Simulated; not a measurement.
The crystal is MgIn2O4 (Fd-3m).

```xyz
14
Lattice="0.0000 4.5298 4.5298 4.5298 0.0000 4.5298 4.5298 4.5298 0.0000" Properties=species:S:1:pos:R:3 pbc="T T T"
Mg    6.7948    6.7948    6.7948
Mg    4.5298    4.5298    4.5298
In    1.1325    3.3974    3.3974
In    1.1325    1.1325    1.1325
In    3.3974    1.1325    3.3974
In    3.3974    3.3974    1.1325
O     3.3441    3.3441    3.3441
O     7.9805    5.6090    5.6090
O     5.6090    5.6090    7.9805
O     5.6090    7.9805    5.6090
O     5.7156    5.7156    3.3441
O     5.7156    3.3441    5.7156
O     7.9805    7.9805    7.9805
O     3.3441    5.7156    5.7156
```

The cell and positions are those that the Materials Project relaxed with its own functionals (PBE, PBE+U or r2SCAN), kept fixed. PAW set soft_2, made with PBE.

Gaps computed with an electronic-structure code without a self-energy: LDA 1.69 eV, LDA+SOC 1.69 eV and HSE06 3.30 eV. The mean ε∞ by LDA perturbation theory is 4.18.

Q: What gap should G0W0 on LDA give (4×4×4 mesh, 1019 empty bands, screening to 180 eV, default PAW files)?

About 3.19 eV: on its mesh the run moves the gap from 1.69 eV by +1.50 eV. Among the scalar-relativistic levels given, HSE06 is nearest (+0.11 eV). One-shot corrections scale roughly with one over ε∞, here 0.24. Bands and cutoff are finite, so the gap is not at the basis limit. The miss can reach some tenths of an eV and take either sign; the mesh is an error of its own. The many-body steps are scalar-relativistic: spin-orbit coupling is not in them.

Wall times in the study that this comes from, which may hold more runs than are used here (MgIn2O4, 14 atoms, k-mesh 4×4×4, cutoff 420 eV), all on 1 × NVIDIA H100 80GB HBM3 (shared by up to 6 runs) with 3 threads of AMD EPYC 7R13 (Zen 3), shared host:

| run | level | empty bands | screening cutoff | frequencies | wall time |
| --- | --- | --- | --- | --- | --- |
| SCF and bands | LDA | – | – | – | 12 s |
| G0W0 | LDA | 1019 | 180 eV | contour deformation | 66 s |
| SCF and bands | HSE06 | – | – | – | 52 s |
| SCF and bands | LDA, spin-orbit | – | – | – | 9 s |
| dielectric response | LDA | – | – | – | 44 s |

[Paths, hosts, dates, memory and timing lines, banners, echoed tables and standing remarks are left out of the program output.]

[Logs are printed without paths, hosts, clocks, repeated set-up lines and the standing remarks that a program may print on its own settings, such as how far it seeks lower states.]

[Runs of the session that timed out or met a known fault of the program may be left out.]

[Cells called generated may have been cut or substituted from an entry of the Crystallography Open Database or the Materials Project.]

[Hosts, paths, dates, database ids (printed as entryN), source tags and the programs' standing remarks are cut or masked in the printed files.]
